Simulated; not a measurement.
## Collinear magnetic orders of Li2MnBr4

Aim: find out whether Li2MnBr4 carries moments, and which collinear order costs least.

Program: an electronic-structure code. Level of theory: PBEsol with U = 4 eV on Mn d; plane-wave spin-polarised DFT, collinear, default PAW files, self-consistent single point. Results are calculated unless marked as measured.

### Step 1. Starting point

It takes space group Cmmm (No. 65, orthorhombic). Conventional cell: a = 7.771 Å, b = 11.007 Å, c = 3.864 Å, α = 90.00°, β = 90.00°, γ = 90.00°. Nearest to Li lie 6 Br at 2.74 to 2.75 Å. Mn has 6 Br at 2.68 to 2.69 Å nearest. Nearest to Br lie 2 Mn at 2.69 Å and 2 Li at 2.75 Å. Br has 1 Mn at 2.68 Å and 4 Li at 2.74 Å nearest. Farther neighbours and most contacts between anions are not listed.

Structure file:

```cif
data_structure
_symmetry_space_group_name_H-M 'Cmmm'
_symmetry_Int_Tables_number 65
_cell_length_a 7.7710
_cell_length_b 11.0070
_cell_length_c 3.8642
_cell_angle_alpha 90.000
_cell_angle_beta 90.000
_cell_angle_gamma 90.000
_cell_volume 330.53
loop_
_atom_site_label
_atom_site_type_symbol
_atom_site_symmetry_multiplicity
_atom_site_Wyckoff_symbol
_atom_site_fract_x
_atom_site_fract_y
_atom_site_fract_z
_atom_site_occupancy
Li1 Li 4 f 0.25000 0.75000 0.50000 1
Mn1 Mn 2 a 0.00000 0.00000 0.00000 1
Br1 Br 4 h 0.75905 0.00000 0.50000 1
Br2 Br 4 i 0.50000 0.74358 0.00000 1
```

### Step 2. Start 1: ferro +

The density is converged from the given moments; the state reached depends on that start.

All moments start parallel, the simplest order.

File input.yaml:

```yaml
crystal:
  lattice:
    - [3.8855132976, -5.5035109874, 0.0]
    - [3.8855132976, 5.5035109874, 0.0]
    - [0.0, 0.0, 3.86419556]
  atoms:
    - { symbol: Li, position: [0.5, 0.0, 0.5] }
    - { symbol: Li, position: [0.0, 0.5, 0.5] }
    - { symbol: Mn, position: [0.0, 0.0, 0.0], spin: 4.5 }
    - { symbol: Br, position: [0.75904582, 0.75904582, 0.5] }
    - { symbol: Br, position: [0.24095418, 0.24095418, 0.5] }
    - { symbol: Br, position: [0.75642367, 0.24357633, 0.0] }
    - { symbol: Br, position: [0.24357633, 0.75642367, 0.0] }
magnetization:
  spin_polarized: true
kpoints:
  mp_grid: { grid: [6, 6, 8] }
hamiltonian:
  xc: pbesol
  hubbard:
    sites: [{ species: Mn, l: d, u_eff: 4.0 }]
    projectors: ortho-atomic
scf:
  occupations: { method: fermi_dirac, width: 0.05 }
checkpoint:
  write: ground.run
  compress: false
  write_wavefunctions: false
  write_every: 100000
```

Run with:

```
$ dft run input.yaml --threads 4 --pin off --max-ram 8192MiB --backend cpu --events-out ev --progress --plain --runs-dir out
```

Numbers of over 12 decimals in the logs are rounded to 6 here.

The program printed:

```text
Engine: dft, aarch64-unknown-linux-gnu
Pseudopotentials: kind: paw
Pseudopotential: Li, paw, valence charge 3, recommended cutoff 420 eV (normal), Li.paw
Pseudopotential: Mn, paw, valence charge 15, recommended cutoff 420 eV (normal), Mn.paw
Pseudopotential: Br, paw, valence charge 7, recommended cutoff 420 eV (normal), Br.paw
Functional definition: PBEsol
  exchange = pbesol_x
  correlation = pbesol_c
Crystal: 7 atoms, lattice volume = 165.264 Å³
Basis set: ecut = 420 eV, 3235 PW (Γ)
Bands: 34, of which v1, the nominal top of the filled ones, is band 25 counted from 1 (24 counted from 0)
Symmetry: 8 space group operations
Space group: Cmmm (ITA 65), of the structure as read, at distance tolerance 5.5e-5 Å
Magnetic group: BNS 65.481 (UNI 579), of the structure as read, at distance tolerance 5.5e-5 Å
k-points: 65 of 288
Non-local potential: Li, projectors of the file, l = 0: 3, l = 1: 2, l = 2: 1
Non-local potential: Mn, projectors of the file, l = 0: 3, l = 1: 2, l = 2: 3, l = 3: 1
Non-local potential: Br, projectors of the file, l = 0: 2, l = 1: 2, l = 2: 2
PAW form: soft (Blöchl's): semilocal exchange-correlation on the pseudo side does not see the compensation charge
PAW frozen core: Mn, regenerated for the run's functional, and the local potential with it (the file was generated under x = pbe(κ = 0.804, μ = 0.219515), c = pbe(β = 0.066725))
PAW frozen core: Br, regenerated for the run's functional, and the local potential with it (the file was generated under x = pbe(κ = 0.804, μ = 0.219515), c = pbe(β = 0.066725))
PAW one-centre angular grid: Li, 110 points (default); XC on 64 Gauss nodes
PAW one-centre angular grid: Mn, 590 points (default); XC on 64 Gauss nodes
PAW one-centre angular grid: Br, 110 points (default); XC on 64 Gauss nodes
Initial density: superposition of atomic densities (chi_scale 0.1, normalization cell, long waves kept (reshape's long-wave potential 0.17 eV rms))
Starting moments: Σ|m| = 4.5 μB on 1 of 7 sites
Initial wavefunctions: pseudopotential atomic-orbital guess
Functional: x = pbesol(κ = 0.804, μ = 0.123457), c = pbesol(β = 0.046)
SCF iter   1: F=—  HF=-15243.899675 eV  |F-HF|=—  |Δ(HF+E_count)|=         —  Δρ=2.76e-1 (↑6.39e-2 ↓2.76e-1)  dr2=2.60e2  dr2_m=1.81e1  M=0.893 μB ∫|m|=0.916 μB  β_m=0.30  ethr=3.10e-3  ⟨swp⟩=9.6  Hψ=23730  notcnv=0  defer=12
preconditioner: auto → Kerker (q_TF=auto, 2.228 Å⁻¹)  [metal: Δε(μ)=0.003 eV  Ē_g=10.541 eV  σ=0.050 eV  W_gap=0.01  n_scr=30 (ndim 8)  ℏωp=17.6 eV  f_vac=0.012  D(μ)=9.53/eV (n_scr^D=80)]
spin=Collinear: Kerker preconditioning applied to the charge; magnetization (m = ρ↑ − ρ↓) channel mixes plain (no charge-response kernel on spin).
SCF iter   2: F=—  HF=-15230.294556 eV  |F-HF|=—  |Δ(HF+E_count)|=    1.36e1  Δρ=7.23e-2 (↑3.89e-2 ↓7.23e-2)  dr2=1.05e1  dr2_m=1.20e0  M=5.000 μB ∫|m|=5.001 μB  β_m=1.00  ethr=3.10e-3  ⟨swp⟩=4.6  Hψ=12416  notcnv=0  defer=313
preconditioner: auto → Resta (q_TF=auto, 2.228 Å⁻¹)  ε∞=3.7  [insulator: Δε(μ)=1.788 eV  Ē_g=10.786 eV  σ=0.050 eV  W_gap=1.00  n_scr=30 (ndim 8)  ℏωp=17.6 eV  f_vac=0.005  D(μ)=0.00/eV (n_scr^D=0)  ε∞_Penn≈3.7]
spin=Collinear: Resta preconditioning applied to the charge; magnetization (m = ρ↑ − ρ↓) channel mixes plain (no charge-response kernel on spin).
SCF iter   3: F=—  HF=-15228.017601 eV  |F-HF|=—  |Δ(HF+E_count)|=    2.28e0  Δρ=3.39e-2 (↑1.74e-2 ↓3.39e-2)  dr2=2.90e0  dr2_m=1.32e-1  M=5.000 μB ∫|m|=5.012 μB  β_m=1.00  ethr=3.10e-3  ⟨swp⟩=3.2  Hψ=10121  notcnv=0  defer=419
SCF iter   4: F=—  HF=-15227.596926 eV  |F-HF|=—  |Δ(HF+E_count)|=   4.21e-1  Δρ=9.64e-3 (↑8.90e-3 ↓9.64e-3)  dr2=1.41e-1  dr2_m=1.10e-1  M=5.000 μB ∫|m|=5.010 μB  β_m=0.30  ethr=3.10e-3  ⟨swp⟩=3.1  Hψ=9591  notcnv=0  defer=556
Mixer restart at iter 4: flushing history
spin-set hold released at iteration 4 (site moments contracting): the magnetisation degrees of freedom join the quasi-Newton model from the next iteration; the mixer history was flushed
SCF iter   5: F=—  HF=-15227.946308 eV  |F-HF|=—  |Δ(HF+E_count)|=   3.49e-1  Δρ=7.53e-3 (↑6.38e-3 ↓7.53e-3)  dr2=9.15e-2  dr2_m=6.15e-2  M=5.000 μB ∫|m|=5.010 μB  β_m=0.65  ethr=2.88e-4  ⟨swp⟩=2.4  Hψ=5925  notcnv=0  defer=561
SCF iter   6: F=—  HF=-15228.303405 eV  |F-HF|=—  |Δ(HF+E_count)|=   3.57e-1  Δρ=2.55e-3 (↑2.55e-3 ↓5.50e-4)  dr2=1.01e-2  dr2_m=2.82e-3  M=5.000 μB ∫|m|=5.011 μB  β_m=0.66  ethr=1.87e-4  ⟨swp⟩=3.1  Hψ=8319  notcnv=0  defer=561
SCF iter   7: F=—  HF=-15228.301262 eV  |F-HF|=—  |Δ(HF+E_count)|=   2.14e-3  Δρ=5.08e-4 (↑3.40e-4 ↓5.08e-4)  dr2=1.64e-3  dr2_m=1.30e-4  M=5.000 μB ∫|m|=5.011 μB  β_m=0.75  ethr=2.05e-5  ⟨swp⟩=2.3  Hψ=8214  notcnv=0  defer=562
SCF iter   8: F=—  HF=-15228.302101 eV  |F-HF|=—  |Δ(HF+E_count)|=   8.39e-4  Δρ=1.24e-4 (↑1.24e-4 ↓1.22e-4)  dr2=3.19e-4  dr2_m=8.68e-8  M=5.000 μB ∫|m|=5.011 μB  β_m=0.88  ethr=3.34e-6  ⟨swp⟩=2.4  Hψ=6093  notcnv=0  defer=562
SCF iter   9: F=—  HF=-15228.302345 eV  |F-HF|=—  |Δ(HF+E_count)|=   2.44e-4  Δρ=7.59e-5 (↑7.59e-5 ↓3.13e-5)  dr2=2.73e-5  dr2_m=1.88e-6  M=5.000 μB ∫|m|=5.011 μB  β_m=0.94  ethr=6.52e-7  ⟨swp⟩=2.0  Hψ=5648  notcnv=0  defer=562
SCF iter  10: F=—  HF=-15228.302377 eV  |F-HF|=—  |Δ(HF+E_count)|=   3.17e-5  Δρ=1.09e-5 (↑9.72e-6 ↓1.09e-5)  dr2=1.15e-6  dr2_m=3.01e-9  M=5.000 μB ∫|m|=5.011 μB  β_m=0.95  ethr=5.58e-8  ⟨swp⟩=2.1  Hψ=6470  notcnv=0  defer=562
SCF iter  11: F=—  HF=-15228.302378 eV  |F-HF|=—  |Δ(HF+E_count)|=   1.71e-6  Δρ=4.19e-6 (↑4.19e-6 ↓2.79e-6)  dr2=1.01e-7  dr2_m=2.67e-9  M=5.000 μB ∫|m|=5.011 μB  β_m=0.98  ethr=2.34e-9  ⟨swp⟩=2.0  Hψ=6021  notcnv=0  defer=562
SCF iter  12: F=-15228.302379 eV  HF=-15228.302379 eV  |F-HF|=6.59e-9  |Δ(HF+E_count)|=   2.99e-7  Δρ=1.65e-6 (↑1.65e-6 ↓7.31e-7)  dr2=7.70e-9  dr2_m=4.99e-10  M=5.000 μB ∫|m|=5.011 μB  ethr=2.04e-10  ⟨swp⟩=12.5  Hψ=20166  notcnv=0
SCF 1 converged in 12 iterations: F = -15228.302379 eV  dr2 = 7.70e-9
  greatest PAW one-centre occupation: 1.003 electrons in one spin orbital (limit 2), on the Mn atom at site 2 (counted from 0), in its partial waves of l = 1
SCF converged after 12 iterations
Magnetization: 5.0000 μB (27.0000 up, 22.0000 down)
Absolute magnetization: 5.0107 μB (∫|ρ↑−ρ↓|, with the PAW one-centre terms)
Spin contamination: 0.0094 ħ² per cell (⟨S²⟩ above its minimum at these occupations)
Per-site moments (μB) at R_I (Å): [(0.00170932, 1.130604), (0.00170932, 1.130604), (4.538066, 1.105933), (0.036083, 1.109856), (0.036083, 1.109856), (0.018815, 1.105933), (0.018815, 1.105933)]
Free energy (F): -15228.302379 eV
Harris-Foulkes:  -15228.302379 eV  (|F-HF|=6.59e-9)
Internal energy: -15228.302379 eV  (E = F + TS)
E sigma→0 (E₀):  -15228.302379 eV
Fermi energy:    5.114810 eV
--- Per-component energies (eV) ---
  E_band       = -635.066651
  E_kinetic    = 874.473315
  E_local      = -4485.240725  (includes V_loc(G=0)·N_el)
  E_nonlocal   = 471.610049
  E_hartree    = 1738.286310
  E_xc         = -1177.507860
  E_vxc        = -584.307196  (∫ρ·V_xc dr)
  E_hubbard    = 0.530697  (on-site DFT+U / exact-exchange correction)
  E_vhub       = -9.478647  (the Hubbard potential's part of the band-sum identity)
  E_paw        = -10128.460488  (= ΣΔE_a)
  E_vpaw       = -378.692199  (= ΣTr[D̂ρ^β])
  E_aug_tail   = 0.000014  (compensation charges beyond the density's cutoff)
  E_ewald      = -2522.532423
  E_core_change = 0.538732  (= ΣΔE_core)
  E_smearing   = -0.000000  (= −TS)
  E_closure    = 0.000000  (closes the sum)
  Σ components = -15228.302379   (vs F -15228.302379, Δ=0.00e0)
Occupation matrices written to <dir>
```

Wall time 21 s (4 threads of Arm Neoverse V1, shared host); peak memory 0.96 GiB; 78 s of CPU time.

The column dr2 measures how far the density is from self-consistency, as an energy; F and HF (Harris–Foulkes) agree once it is small.

Site moment by atom:

```csv
atom,site moment (μB)
Li1,0.00
Li2,0.00
Mn3,4.54
Br4,0.04
Br5,0.04
Br6,0.02
Br7,0.02
```

The run ends ferromagnetic, with moments up to 4.54 μB.

### Step 3. Order 2, typed as antiferro q=(0,0,1/2) +−

Wavevectors q are in fractions of the reciprocal vectors of the first cell as typed.

Opposed moments come next; the k mesh has the same density, so that energies compare.

The shells start from the occupation matrices of the lowest run so far, in the hope that the orders share one orbital state.

This order needs a doubled cell of 14 atoms.

File input.yaml:

```yaml
crystal:
  lattice:
    - [3.8855132976, -5.5035109874, 0.0]
    - [3.8855132976, 5.5035109874, 0.0]
    - [0.0, 0.0, 7.72839112]
  atoms:
    - { symbol: Li, position: [0.5, 0.0, 0.25] }
    - { symbol: Li, position: [0.5, 0.0, 0.75] }
    - { symbol: Li, position: [0.0, 0.5, 0.25] }
    - { symbol: Li, position: [0.0, 0.5, 0.75] }
    - { symbol: Mn, position: [0.0, 0.0, 0.0], spin: 4.5 }
    - { symbol: Mn, position: [0.0, 0.0, 0.5], spin: -4.5 }
    - { symbol: Br, position: [0.75904582, 0.75904582, 0.25] }
    - { symbol: Br, position: [0.75904582, 0.75904582, 0.75] }
    - { symbol: Br, position: [0.24095418, 0.24095418, 0.25] }
    - { symbol: Br, position: [0.24095418, 0.24095418, 0.75] }
    - { symbol: Br, position: [0.75642367, 0.24357633, 0.0] }
    - { symbol: Br, position: [0.75642367, 0.24357633, 0.5] }
    - { symbol: Br, position: [0.24357633, 0.75642367, 0.0] }
    - { symbol: Br, position: [0.24357633, 0.75642367, 0.5] }
magnetization:
  spin_polarized: true
kpoints:
  mp_grid: { grid: [6, 6, 4] }
hamiltonian:
  xc: pbesol
  hubbard:
    occupation_matrices:
      a2_more:
        matrix:
          - [0.9977, 0.0, 0.0, -0.0005, 0.0]
          - [0.0, 0.997, 0.0, 0.0, 0.0]
          - [0.0, 0.0, 0.998, 0.0, 0.0]
          - [-0.0005, 0.0, 0.0, 0.9972, 0.0]
          - [0.0, 0.0, 0.0, 0.0, 0.998]
      a2_less:
        matrix:
          - [0.0447, 0.0, 0.0, 0.0392, 0.0]
          - [0.0, 0.1076, 0.0, 0.0, 0.0]
          - [0.0, 0.0, 0.0222, 0.0, 0.0]
          - [0.0392, 0.0, 0.0, 0.0845, 0.0]
          - [0.0, 0.0, 0.0, 0.0, 0.0211]
    sites:
      - { site: 4, l: d, u_eff: 4.0, starting_ns: [{ spin: up, occupation_matrix: a2_more }, { spin: down, occupation_matrix: a2_less }] }
      - { site: 5, l: d, u_eff: 4.0, starting_ns: [{ spin: up, occupation_matrix: a2_less }, { spin: down, occupation_matrix: a2_more }] }
    projectors: ortho-atomic
scf:
  occupations: { method: fermi_dirac, width: 0.05 }
  lower_state_search: "off"
checkpoint:
  write: ground.run
  compress: false
  write_wavefunctions: false
  write_every: 100000
```

The program printed:

```text
[...]
Crystal: 14 atoms, lattice volume = 330.527 Å³
Basis set: ecut = 420 eV, 6427 PW (Γ)
Bands: 68, of which v1, the nominal top of the filled ones, is band 49 counted from 1 (48 counted from 0)
Symmetry: 8 space group operations
[...]
k-points: 39 of 144
[...]
Starting moments: Σ|m| = 9 μB on 2 of 14 sites
Starting magnetic order: antiferromagnet; a translation exchanges its spin sublattices: spin-degenerate at every k-point
[...]
SCF iter   1: F=—  HF=-30487.890639 eV  |F-HF|=—  |Δ(HF+E_count)|=         —  Δρ=2.02e-1 (↑2.02e-1 ↓2.02e-1)  dr2=5.29e2  dr2_m=3.71e1  M=0.000 μB ∫|m|=1.550 μB  β_m=0.30  ethr=3.10e-3  ⟨swp⟩=9.1  Hψ=13107  notcnv=0  defer=169
[...]
SCF iter  13: F=-30456.606112 eV  HF=-30456.606112 eV  |F-HF|=1.89e-10  |Δ(HF+E_count)|=   1.17e-8  Δρ=1.52e-7 (↑1.52e-7 ↓1.52e-7)  dr2=4.02e-10  dr2_m=6.40e-12  M=0.000 μB ∫|m|=9.841 μB  ethr=2.01e-11  ⟨swp⟩=1.0  Hψ=6855  notcnv=0
SCF 1 converged in 13 iterations: F = -30456.606112 eV  dr2 = 4.02e-10
[...]
SCF converged after 13 iterations
an eigenvalue changed by more than its tolerance at an iteration that met the thresholds in force, so the SCF went on 1 time: the last check found none over its tolerance
Magnetization: 0.0000 μB (49.0000 up, 49.0000 down)
Absolute magnetization: 9.8415 μB (∫|ρ↑−ρ↓|, with the PAW one-centre terms)
[...]
Per-site moments (μB) at R_I (Å): [(-2.689822129503474e-16, 1.130604), (2.9898054513187647e-16, 1.130604), (-1.9752200830336844e-16, 1.130604), (2.275048727003048e-16, 1.130604), (4.532494, 1.105933), (-4.532494, 1.105933), (-2.7692160519655996e-16, 1.109856), (3.075637045391884e-16, 1.109856), (-2.9974093126368284e-16, 1.109856), (3.523316418425105e-16, 1.109856), (0.016649, 1.105933), (-0.016649, 1.105933), (0.016649, 1.105933), (-0.016649, 1.105933)]
Free energy (F): -30456.606112 eV
[...]
Internal energy: -30456.606112 eV  (E = F + TS)
E sigma→0 (E₀):  -30456.606112 eV
Fermi energy:    5.162020 eV
[...]
--- Specified on-site occupations, and those of the state reported ---
  electrons in the specified blocks: 10.5360 specified, 10.5431 found
  site 4 (l=d) ↓: largest change of an orbital's occupation 0.0021; electrons 0.2801 specified, 0.2820 found; spectral distance 0.0017
  site 5 (l=d) ↑: largest change of an orbital's occupation 0.0021; electrons 0.2801 specified, 0.2820 found; spectral distance 0.0017
[...]
Occupation matrices written to <dir>
```

Wall time 33 s (4 threads); peak memory 1.9 GiB; 2.1 min of CPU time.

Site moment by atom:

```csv
atom,site moment (μB)
Li1,0.00
Li2,0.00
Li3,0.00
Li4,0.00
Mn5,4.53
Mn6,-4.53
Br7,0.00
Br8,0.00
Br9,0.00
Br10,0.00
Br11,0.02
Br12,-0.02
Br13,0.02
Br14,-0.02
```

The run ends antiferromagnetic, with moments up to 4.53 μB, 0.0967 meV an atom below the first run in free energy.

### Step 4. Start 3: ferro +

The density is converged from the given moments; the state reached depends on that start.

An open shell under U can end in several orbital states, so this order is run again from the occupation matrices of the lowest run so far.

File input.yaml:

```yaml
crystal:
  lattice:
    - [3.8855132976, -5.5035109874, 0.0]
    - [3.8855132976, 5.5035109874, 0.0]
    - [0.0, 0.0, 3.86419556]
  atoms:
    - { symbol: Li, position: [0.5, 0.0, 0.5] }
    - { symbol: Li, position: [0.0, 0.5, 0.5] }
    - { symbol: Mn, position: [0.0, 0.0, 0.0], spin: 4.5 }
    - { symbol: Br, position: [0.75904582, 0.75904582, 0.5] }
    - { symbol: Br, position: [0.24095418, 0.24095418, 0.5] }
    - { symbol: Br, position: [0.75642367, 0.24357633, 0.0] }
    - { symbol: Br, position: [0.24357633, 0.75642367, 0.0] }
magnetization:
  spin_polarized: true
kpoints:
  mp_grid: { grid: [6, 6, 8] }
hamiltonian:
  xc: pbesol
  hubbard:
    occupation_matrices:
      a2_more:
        matrix:
          - [0.9978, 0.0, 0.0, -0.0004, 0.0]
          - [0.0, 0.997, 0.0, 0.0, 0.0]
          - [0.0, 0.0, 0.998, 0.0, 0.0]
          - [-0.0004, 0.0, 0.0, 0.9969, 0.0]
          - [0.0, 0.0, 0.0, 0.0, 0.998]
      a2_less:
        matrix:
          - [0.0448, 0.0, 0.0, 0.0392, 0.0]
          - [0.0, 0.1073, 0.0, 0.0, 0.0]
          - [0.0, 0.0, 0.0221, 0.0, 0.0]
          - [0.0392, 0.0, 0.0, 0.0866, 0.0]
          - [0.0, 0.0, 0.0, 0.0, 0.0213]
    sites:
      - { site: 2, l: d, u_eff: 4.0, starting_ns: [{ spin: up, occupation_matrix: a2_more }, { spin: down, occupation_matrix: a2_less }] }
    projectors: ortho-atomic
scf:
  occupations: { method: fermi_dirac, width: 0.05 }
  lower_state_search: "off"
checkpoint:
  write: ground.run
  compress: false
  write_wavefunctions: false
  write_every: 100000
```

The program printed:

```text
[...]
Crystal: 7 atoms, lattice volume = 165.264 Å³
Basis set: ecut = 420 eV, 3235 PW (Γ)
Bands: 34, of which v1, the nominal top of the filled ones, is band 25 counted from 1 (24 counted from 0)
Symmetry: 8 space group operations
[...]
k-points: 65 of 288
[...]
Starting moments: Σ|m| = 4.5 μB on 1 of 7 sites
[...]
Free energy (F): -15228.302379 eV
[...]
Internal energy: -15228.302379 eV  (E = F + TS)
E sigma→0 (E₀):  -15228.302379 eV
Fermi energy:    5.114810 eV
[...]
--- Specified on-site occupations, and those of the state reported ---
  electrons in the specified blocks: 5.2698 specified, 5.2700 found
[...]
Occupation matrices written to <dir>
[key lines of the parts left out:]
SCF converged after 12 iterations
Magnetization: 5.0000 μB (27.0000 up, 22.0000 down)
```

Run time: 20 s. Hardware: 4 threads; peak memory 0.92 GiB.

Site moment by atom:

```csv
atom,site moment (μB)
Li1,0.00
Li2,0.00
Mn3,4.54
Br4,0.04
Br5,0.04
Br6,0.02
Br7,0.02
```

The run ends ferromagnetic, with moments up to 4.54 μB.

It ends on the same state as the earlier run of this order.

### Step 5. Energies of the orders

Lowest of the starts tried; no proof of the ground state. Ranking, by row:

```csv
typed order,final state,order kept,energy over the lowest (meV an atom),energy (meV a magnetic atom),largest moment (μB),net moment (μB a cell),atoms
"antiferro q=(0,0,1/2) +-",antiferromagnetic,yes,0,0,4.532,0,14
ferro +,ferromagnetic,yes,0.097,0.677,4.538,5,7
```

### Step 6. What came out

| Item | Value |
| --- | --- |
| lowest state found | antiferromagnetic (typed antiferro q=(0,0,1/2) +−) |
| largest site moment in that state | 4.53 μB |
| net moment a cell in that state | 0 μB |
| next state | ferromagnetic, 0.677 meV a magnetic atom higher |

**Reading.** Of the runs that finished, the antiferromagnetic state from the start «antiferro q=(0,0,1/2) +−» lies lowest, with moments up to 4.53 μB, 0.68 meV a magnetic atom below the next, a ferromagnetic state. The two lowest states lie so close that the mesh, the functional or spin–orbit coupling could swap them. The moments on Mn change by no more than 1 % between the orders, so they keep their size. A coupling run on the lowest state with moments reads a negative rotation (-0.15 meV a cell at q = (-0.50, -0.50, 0.25) of its cell, a point of a coarse mesh), so another order, collinear or not, may lie lower; for orders in the ranking the self-consistent energies outweigh this reading.

**Limits.** Only 2 distinct end states were reached, which is no proof of the ground state: further patterns and wavevectors are not in the ranking. The cell is a computed entry of a database, at its computed volume; whether it is the phase that this substance takes at low temperature was not checked, so the results belong to this structure alone. The program's own search for lower states was off in the run that this rests on.

[Logs and program files are shortened in this print: banners, set-up blocks, solver, clock and traceback lines can be left out without a mark of their own.]

[Logs are printed without paths, hosts, clocks, repeated set-up lines and the standing remarks that a program may print on its own settings, such as how far it seeks lower states.]

[Hosts, paths, dates, database ids (printed as entryN), source tags and the programs' standing remarks are cut or masked in the printed files.]

[Where a cell is said to come from a database of computed structures, the database is the Materials Project.]
